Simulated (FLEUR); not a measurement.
# Collinear magnetic orders of CeSb with FLEUR, part 2 of 3

Aim: find out whether CeSb carries moments, and which collinear order costs least.

FLEUR MaX-R8.1; PBE with U = 6.7 eV, J = 0.7 eV on Ce f; all-electron FLAPW, Dirac cores, scalar-relativistic bands.

So far, largest spin moment in the muffin-tin sphere (μB): step 2 (start 1: ferro +) 1.00.

The database entry behind the starting cell differs from later determinations by our own check (about 0.3 % short), so it need not match the best structure at ambient conditions.

**3. Run 2 (antiferro q=(0,1/2,1/2) +-)**

An opposed order shows whether neighbours prefer unlike signs.

The cell is doubled to 4 atoms to hold this order. The mesh is halved along the doubled vector, so that both cells sample the same points. The k list default-1 (kpts.xml, not shown) is a Γ-centred 6×3×6 mesh.

Contents of inp.xml:

```
<?xml version="1.0" encoding="UTF-8" standalone="no"?>
<fleurInput fleurInputVersion="0.39">
   <comment>
      CeSb
   </comment>
   <calculationSetup>
      <cutoffs Kmax="3.6" Gmax="10.8" GmaxXC="10.8" numbands="0"/>
      <scfLoop itmax="130" minDistance="0.0001" maxIterBroyd="15" imix="Anderson" alpha="0.05" precondParam="0.0" spinf="2.0" sdNocoIR="T"/>
      <coreElectrons ctail="T" frcor="F" kcrel="0" coretail_lmax="0"/>
      <xcFunctional name="pbe" relativisticCorrections="F"/>
      <magnetism jspins="2"/>
      <soc l_soc="F" theta="0.0" phi="0.0" spav="F"/>
      <expertModes spex="0" secvar="F"/>
      <geometryOptimization l_f="F" forcealpha="1.0" forcemix="BFGS" epsdisp="0.00001" epsforce="0.00001"/>
      <ldaU l_linMix="F" mixParam="0.05" spinf="1.0"/>
   </calculationSetup>
   <cell>
      <bzIntegration valenceElectrons="54.0" mode="hist" fermiSmearingEnergy="0.00293995">
         <kPointListSelection listName="default-1"/>
         <xi:include xmlns:xi="http://www.w3.org/2001/XInclude" href="kpts.xml"> </xi:include>
      </bzIntegration>
      <xi:include xmlns:xi="http://www.w3.org/2001/XInclude" href="sym.xml"> </xi:include>
      <bulkLattice scale="1.0">
         <bravaisMatrix>
            <row-1>    0.0000000000000000     6.0461787356576995     6.0461787356576995</row-1>
            <row-2>   12.0923574713153990     0.0000000000000000    12.0923574713153990</row-2>
            <row-3>   12.0923574713153990     6.0461787356576995     6.0461787356576995</row-3>
         </bravaisMatrix>
      </bulkLattice>
   </cell>
   <atomSpecies>
      <species name="Cerium (Ce1.000" element="Ce" atomicNumber="58">
         <mtSphere radius="2.8" gridPoints="925" logIncrement="0.014"/>
         <atomicCutoffs lmax="10" lnonsphr="8"/>
         <electronConfig flipSpins="F">
            <coreConfig>(1s1/2) (2s1/2) (2p1/2) (2p3/2) (3s1/2) (3p1/2) (3p3/2) (4s1/2) (3d3/2) (3d5/2) (4p1/2) (4p3/2) (4d3/2) (4d5/2)</coreConfig>
            <valenceConfig>(5s1/2) (5p1/2) (5p3/2) (6s1/2) (5d3/2) (5d5/2) (4f5/2) (4f7/2)</valenceConfig>
            <stateOccupation state="(5d3/2)" spinUp="0.2" spinDown="0.2"/>
            <stateOccupation state="(5d5/2)" spinUp="0.3" spinDown="0.3"/>
            <stateOccupation state="(4f5/2)" spinUp="0.4285714285714" spinDown="0.0"/>
            <stateOccupation state="(4f7/2)" spinUp="0.5714285714286" spinDown="0.0"/>
         </electronConfig>
         <energyParameters s="6" p="6" d="5" f="4"/>
         <ldaU l="3" U="6.7" J="0.7" l_amf="F"/>
         <lo type="SCLO" l="0" n="5" eDeriv="0"/>
         <lo type="SCLO" l="1" n="5" eDeriv="0"/>
      </species>
      <species name="Cerium (Ce-1.000" element="Ce" atomicNumber="58">
         <mtSphere radius="2.8" gridPoints="925" logIncrement="0.014"/>
         <atomicCutoffs lmax="10" lnonsphr="8"/>
         <electronConfig flipSpins="F">
            <coreConfig>(1s1/2) (2s1/2) (2p1/2) (2p3/2) (3s1/2) (3p1/2) (3p3/2) (4s1/2) (3d3/2) (3d5/2) (4p1/2) (4p3/2) (4d3/2) (4d5/2)</coreConfig>
            <valenceConfig>(5s1/2) (5p1/2) (5p3/2) (6s1/2) (5d3/2) (5d5/2) (4f5/2) (4f7/2)</valenceConfig>
            <stateOccupation state="(5d3/2)" spinUp="0.2" spinDown="0.2"/>
            <stateOccupation state="(5d5/2)" spinUp="0.3" spinDown="0.3"/>
            <stateOccupation state="(4f5/2)" spinUp="0.0" spinDown="0.4285714285714"/>
            <stateOccupation state="(4f7/2)" spinUp="0.0" spinDown="0.5714285714286"/>
         </electronConfig>
         <energyParameters s="6" p="6" d="5" f="4"/>
         <ldaU l="3" U="6.7" J="0.7" l_amf="F"/>
         <lo type="SCLO" l="0" n="5" eDeriv="0"/>
         <lo type="SCLO" l="1" n="5" eDeriv="0"/>
      </species>
      <species name="Antimony (Sb)" element="Sb" atomicNumber="51">
         <mtSphere radius="2.8" gridPoints="925" logIncrement="0.014"/>
         <atomicCutoffs lmax="10" lnonsphr="8"/>
         <electronConfig flipSpins="F">
            <coreConfig>(1s1/2) (2s1/2) (2p1/2) (2p3/2) (3s1/2) (3p1/2) (3p3/2) (4s1/2) (3d3/2) (3d5/2) (4p1/2) (4p3/2)</coreConfig>
            <valenceConfig>(5s1/2) (4d3/2) (4d5/2) (5p1/2) (5p3/2)</valenceConfig>
            <stateOccupation state="(5p1/2)" spinUp="0.500000" spinDown="0.500000"/>
            <stateOccupation state="(5p3/2)" spinUp="1.000000" spinDown="1.000000"/>
         </electronConfig>
         <energyParameters s="5" p="5" d="5" f="4"/>
         <lo type="SCLO" l="2" n="4" eDeriv="0"/>
      </species>
   </atomSpecies>
   <atomGroups>
      <atomGroup species="Cerium (Ce1.000">
         <relPos label="                   1">.0000000000 .0000000000 .0000000000</relPos>
         <force calculate="T" relaxXYZ="TTT"/>
      </atomGroup>
      <atomGroup species="Cerium (Ce-1.000">
         <relPos label="                   2">.0000000000 1.000/2.000 .0000000000</relPos>
         <force calculate="T" relaxXYZ="TTT"/>
      </atomGroup>
      <atomGroup species="Antimony (Sb)">
         <relPos label="                   3">1.000/2.000 .0000000000 1.000/2.000</relPos>
         <force calculate="T" relaxXYZ="TTT"/>
      </atomGroup>
      <atomGroup species="Antimony (Sb)">
         <relPos label="                   4">1.000/2.000 1.000/2.000 1.000/2.000</relPos>
         <force calculate="T" relaxXYZ="TTT"/>
      </atomGroup>
   </atomGroups>
   <output dos="F" band="F" slice="F">
      <bandDOS minEnergy="-.5*Htr" maxEnergy="0.5*Htr" sigma="0.015" storeEVData="T"/>
      <plotting iplot="0" polar="F">
         <plot TwoD="T" vec1="  1.0  0.0  0.0" vec2="  0.0  1.0  0.0" vec3="  0.0  0.0  1.0" zero="  0.0  0.0  0.0" file="plot"/>
      </plotting>
      <moessbauerParams electricFieldGradient="F" isomerShift="F" coreHyperfine="F" valenceHyperfine="F"/>
   </output>
</fleurInput>
```

Contents of crystal.txt:

```
CeSb
&input film=F cartesian=F /
0.00000000000  3.19950000000  3.19950000000
6.39900000000  0.00000000000  6.39900000000
6.39900000000  3.19950000000  3.19950000000
1.8897261246
1.0 1.0 1.0

4
58 0.00000000000  0.00000000000  0.00000000000 : 1.000
58 0.00000000000  0.50000000000  0.00000000000 : -1.000
51 0.50000000000  0.00000000000  0.50000000000
51 0.50000000000  0.50000000000  0.50000000000

&kpt div1=6 div2=3 div3=6 gamma=T /
```

On the command line:

```console
$ OMP_NUM_THREADS=1 inpgen -f crystal.txt > inpgen.log  # inp.xml is then edited as shown
$ OMP_NUM_THREADS=1 mpirun -n 4 fleur_MPI > fleur.log
```

Output:

```text
[banner, memory and clock lines left out]
Welcome to FLEUR        (www.flapw.de)
      MaX-Release 8.1          (www.max-centre.eu)

 ========== k-point set info ==========
 Selected k-point list: default-1
 k-point list type: mesh
 0 x 0 x 0
 Number of k points: 36

 ------------Calculation Setup---------------------------
 Number of PE/node        :            4
 Number of OMP-threads    :            1
 k-points in parallel     :            4
 pe's per k-point         :            1
 No of k-point loops      :            9
 Eigenvalue solver        :       lapack
 Number of basis functions:          750
 Approximate size of matrices (H+S) per k-point:         0.008 GB
 Iteration:     1   Distance:      15.80778812 me/bohr^3
 Iteration:     2   Distance:      15.01344474 me/bohr^3
 Iteration:     3   Distance:       2.08778635 me/bohr^3
 Iteration:     4   Distance:       0.70101316 me/bohr^3
 Iteration:     5   Distance:       0.56575756 me/bohr^3
 Iteration:     6   Distance:       0.08810655 me/bohr^3
 Iteration:     7   Distance:       0.08147062 me/bohr^3
 Iteration:     8   Distance:       0.01782831 me/bohr^3
 Iteration:     9   Distance:       0.00338407 me/bohr^3
 Iteration:    10   Distance:       0.00244874 me/bohr^3
 Iteration:    11   Distance:       0.00102944 me/bohr^3
 Iteration:    12   Distance:       0.00047956 me/bohr^3
 Iteration:    13   Distance:       0.00037242 me/bohr^3
 Iteration:    14   Distance:       0.00007032 me/bohr^3

 ********************************************************************
 Run finished successfully
 Stop message:
   all done
 ********************************************************************

--- out.xml (last complete iteration) ---
<iteration numberForCurrentRun="   14" overallNumber="   14">
         [... left out ...]
         <bandgap value="0.0318295266" units="eV"/>
         <sumValenceSingleParticleEnergies value="-19.5705123012" units="Htr"/>
         <FermiEnergy value="0.2872645769" units="Htr"/>
         <valenceDensity>
            <mtCharges spin="1">
               <mtCharge atomType="1" total="5.3136048" s="1.0297677" p="2.8714426" d="0.3953556" f="1.0152727"/>
               <mtCharge atomType="2" total="4.3001856" s="1.0279304" p="2.8655878" d="0.3752077" f="0.0296089"/>
               <mtCharge atomType="3" total="6.8911465" s="0.7388364" p="1.1404965" d="5.0047696" f="0.0053309"/>
               <mtCharge atomType="4" total="6.8847727" s="0.7383207" p="1.1342786" d="5.0050819" f="0.0053563"/>
            </mtCharges>
            <mtCharges spin="2">
               <mtCharge atomType="1" total="4.3001856" s="1.0279304" p="2.8655878" d="0.3752077" f="0.0296089"/>
               <mtCharge atomType="2" total="5.3136048" s="1.0297677" p="2.8714426" d="0.3953556" f="1.0152727"/>
               <mtCharge atomType="3" total="6.8847727" s="0.7383207" p="1.1342786" d="5.0050819" f="0.0053563"/>
               <mtCharge atomType="4" total="6.8911465" s="0.7388364" p="1.1404965" d="5.0047696" f="0.0053309"/>
            </mtCharges>
            <spinDependentCharge spin="1" total="27.0000000" interstitial="3.6102903" mtSpheres="23.3897097"/>
            <spinDependentCharge spin="2" total="27.0000000" interstitial="3.6102903" mtSpheres="23.3897097"/>
            <totalCharge value="54.0000000000"/>
         </valenceDensity>
         [... left out ...]
         <magneticMomentsInMTSpheres units="muBohr">
            <globalMagMoment atomType="1" vec="0.00000   0.00000   1.01342"/>
            <localMagMoment atomType="1" vec="0.00000   0.00000   1.01342"/>
            <globalMagMoment atomType="2" vec="0.00000   0.00000  -1.01342"/>
            <localMagMoment atomType="2" vec="0.00000   0.00000  -1.01342"/>
            <globalMagMoment atomType="3" vec="0.00000   0.00000   0.00637"/>
            <localMagMoment atomType="3" vec="0.00000   0.00000   0.00637"/>
            <globalMagMoment atomType="4" vec="0.00000   0.00000  -0.00637"/>
            <localMagMoment atomType="4" vec="0.00000   0.00000  -0.00637"/>
         </magneticMomentsInMTSpheres>
         [... left out ...]
         <totalEnergy value="   -30698.1519162953" units="Htr">
            <sumOfEigenvalues value="   -18787.8610835023">
               <coreElectrons value="-18768.2905712011"/>
               <valenceElectrons value="-19.5705123012"/>
            </sumOfEigenvalues>
            <densityCoulombPotentialIntegral value="-50499.4401259035"/>
            <densityEffectivePotentialIntegral value="-51494.7167550204"/>
            <chargeDenXCDenIntegral value="-762.2519164217"/>
            <FockExchangeEnergyValence value="0.0000000000"/>
            <FockExchangeEnergyCore value="0.0000000000"/>
         [... left out ...]
            <dftUCorrection value="-0.2121096242"/>
            <tkbTimesEntropy value="0.0007895008"/>
            <freeEnergy value="-30698.1527057960"/>
            <extrapolationTo0K value="-30698.1523110457"/>
         </totalEnergy>
         [... left out ...]
         <ldaUDensityMatrixConvergence>
            <distance spin="1" distance="0.000001"/>
            <distance spin="2" distance="0.000001"/>
         </ldaUDensityMatrixConvergence>
         <densityConvergence units="me/bohr^3">
            <chargeDensity spin="1" distance="0.0000463206"/>
            <chargeDensity spin="2" distance="0.0000463206"/>
            <overallChargeDensity distance="0.0000603119"/>
            <spinDensity distance="0.0000703198"/>
         </densityConvergence>
      </iteration>
```

It took 54 s on 4 MPI ranks of Intel Xeon 6975P-C (Granite Rapids), shared host; peak memory 0.55 GiB.

Spin moment in the muffin-tin sphere by atom:

```tsv
atom	spin moment in the muffin-tin sphere (μB)
Ce1	1.01
Ce2	-1.01
Sb3	0.01
Sb4	-0.01
```

This step gave:

```
free energy                                                       : -835339.2903 eV
program's band gap on this mesh (in a metal only a level spacing) : 0.03183 eV
magnetization                                                     : 0 μB
final state                                                       : antiferromagnetic
```

It lies 0.717 meV a seeded atom under the first start, and its largest moment is 1.01 μB against 1.00 μB.

**4. Run 3 (antiferro q=(0,0,1/2) +-)**

An opposed order shows whether neighbours prefer unlike signs.

The cell is doubled to 4 atoms to hold this order. The mesh is halved along the doubled vector, so that both cells sample the same points. The k list default-1 (kpts.xml, not shown) is a Γ-centred 6×6×3 mesh.

inp.xml: that of step 3 with these lines changed.

```diff
@@ -25,4 +25,4 @@
             <row-1>    0.0000000000000000     6.0461787356576995     6.0461787356576995</row-1>
-            <row-2>   12.0923574713153990     0.0000000000000000    12.0923574713153990</row-2>
-            <row-3>   12.0923574713153990     6.0461787356576995     6.0461787356576995</row-3>
+            <row-2>    6.0461787356576995     0.0000000000000000     6.0461787356576995</row-2>
+            <row-3>   12.0923574713153990    12.0923574713153990     0.0000000000000000</row-3>
          </bravaisMatrix>
@@ -82,3 +82,3 @@
       <atomGroup species="Cerium (Ce-1.000">
-         <relPos label="                   2">.0000000000 1.000/2.000 .0000000000</relPos>
+         <relPos label="                   2">.0000000000 .0000000000 1.000/2.000</relPos>
          <force calculate="T" relaxXYZ="TTT"/>
@@ -86,7 +86,4 @@
       <atomGroup species="Antimony (Sb)">
-         <relPos label="                   3">1.000/2.000 .0000000000 1.000/2.000</relPos>
-         <force calculate="T" relaxXYZ="TTT"/>
-      </atomGroup>
-      <atomGroup species="Antimony (Sb)">
-         <relPos label="                   4">1.000/2.000 1.000/2.000 1.000/2.000</relPos>
+         <relPos label="                   3">1.000/2.000 1.000/2.000 1.000/4.000</relPos>
+         <relPos label="                   4">1.000/2.000 1.000/2.000 -1.000/4.000</relPos>
          <force calculate="T" relaxXYZ="TTT"/>
```

Contents of crystal.txt:

```
CeSb
&input film=F cartesian=F /
0.00000000000  3.19950000000  3.19950000000
3.19950000000  0.00000000000  3.19950000000
6.39900000000  6.39900000000  0.00000000000
1.8897261246
1.0 1.0 1.0

4
58 0.00000000000  0.00000000000  0.00000000000 : 1.000
58 0.00000000000  0.00000000000  0.50000000000 : -1.000
51 0.50000000000  0.50000000000  0.25000000000
51 0.50000000000  0.50000000000  0.75000000000

&kpt div1=6 div2=6 div3=3 gamma=T /
```

Output:

```text
[banner, memory and clock lines left out]
Welcome to FLEUR        (www.flapw.de)
      MaX-Release 8.1          (www.max-centre.eu)

 ========== k-point set info ==========
 Selected k-point list: default-1
 k-point list type: mesh
 0 x 0 x 0
 Number of k points: 36

 [... set-up left out ...]
 Iteration:     1   Distance:      15.80781025 me/bohr^3
 Iteration:     2   Distance:      15.01345651 me/bohr^3
 Iteration:     3   Distance:       2.08679287 me/bohr^3
 Iteration:     4   Distance:       0.69759849 me/bohr^3
 Iteration:     5   Distance:       0.56555720 me/bohr^3
[...]
[... left out ...]
            <freeEnergy value="-30698.1526832143"/>
            <extrapolationTo0K value="-30698.1522895269"/>
         </totalEnergy>
         [... left out ...]
         <ldaUDensityMatrixConvergence>
            <distance spin="1" distance="0.000002"/>
            <distance spin="2" distance="0.000002"/>
         </ldaUDensityMatrixConvergence>
         <densityConvergence units="me/bohr^3">
            <chargeDensity spin="1" distance="0.0000244065"/>
            <chargeDensity spin="2" distance="0.0000245628"/>
            <overallChargeDensity distance="0.0000273450"/>
            <spinDensity distance="0.0000406235"/>
         </densityConvergence>
      </iteration>
```

Wall time 76 s (4 MPI ranks); peak memory 0.57 GiB.

Spin moment in the muffin-tin sphere by atom:

```tsv
atom	spin moment in the muffin-tin sphere (μB)
Ce1	1.01
Ce2	-1.01
Sb3	0.00
Sb4	0.00
```

Numbers from this step:

| Property | Result |
| --- | --- |
| free energy | -835339.2897 eV |
| program's band gap on this mesh (in a metal only a level spacing) | 0.04361 eV |
| magnetization | 0 μB |
| final state | antiferromagnetic |

It lies 0.410 meV a seeded atom under the first start, and its largest moment is 1.01 μB against 1.00 μB.

(Continued in part 3 of 3.)

[Logs and program files are shortened in this print: banners, set-up blocks, solver, clock and traceback lines can be left out without a mark of their own.]

[Logs are printed without paths, hosts, clocks, repeated set-up lines and the standing remarks that a program may print on its own settings, such as how far it seeks lower states.]

[Hosts, paths, dates, database ids (printed as entryN), source tags and the programs' standing remarks are cut or masked in the printed files.]

[Where a cell is said to come from a database of computed structures, the database is the Materials Project.]
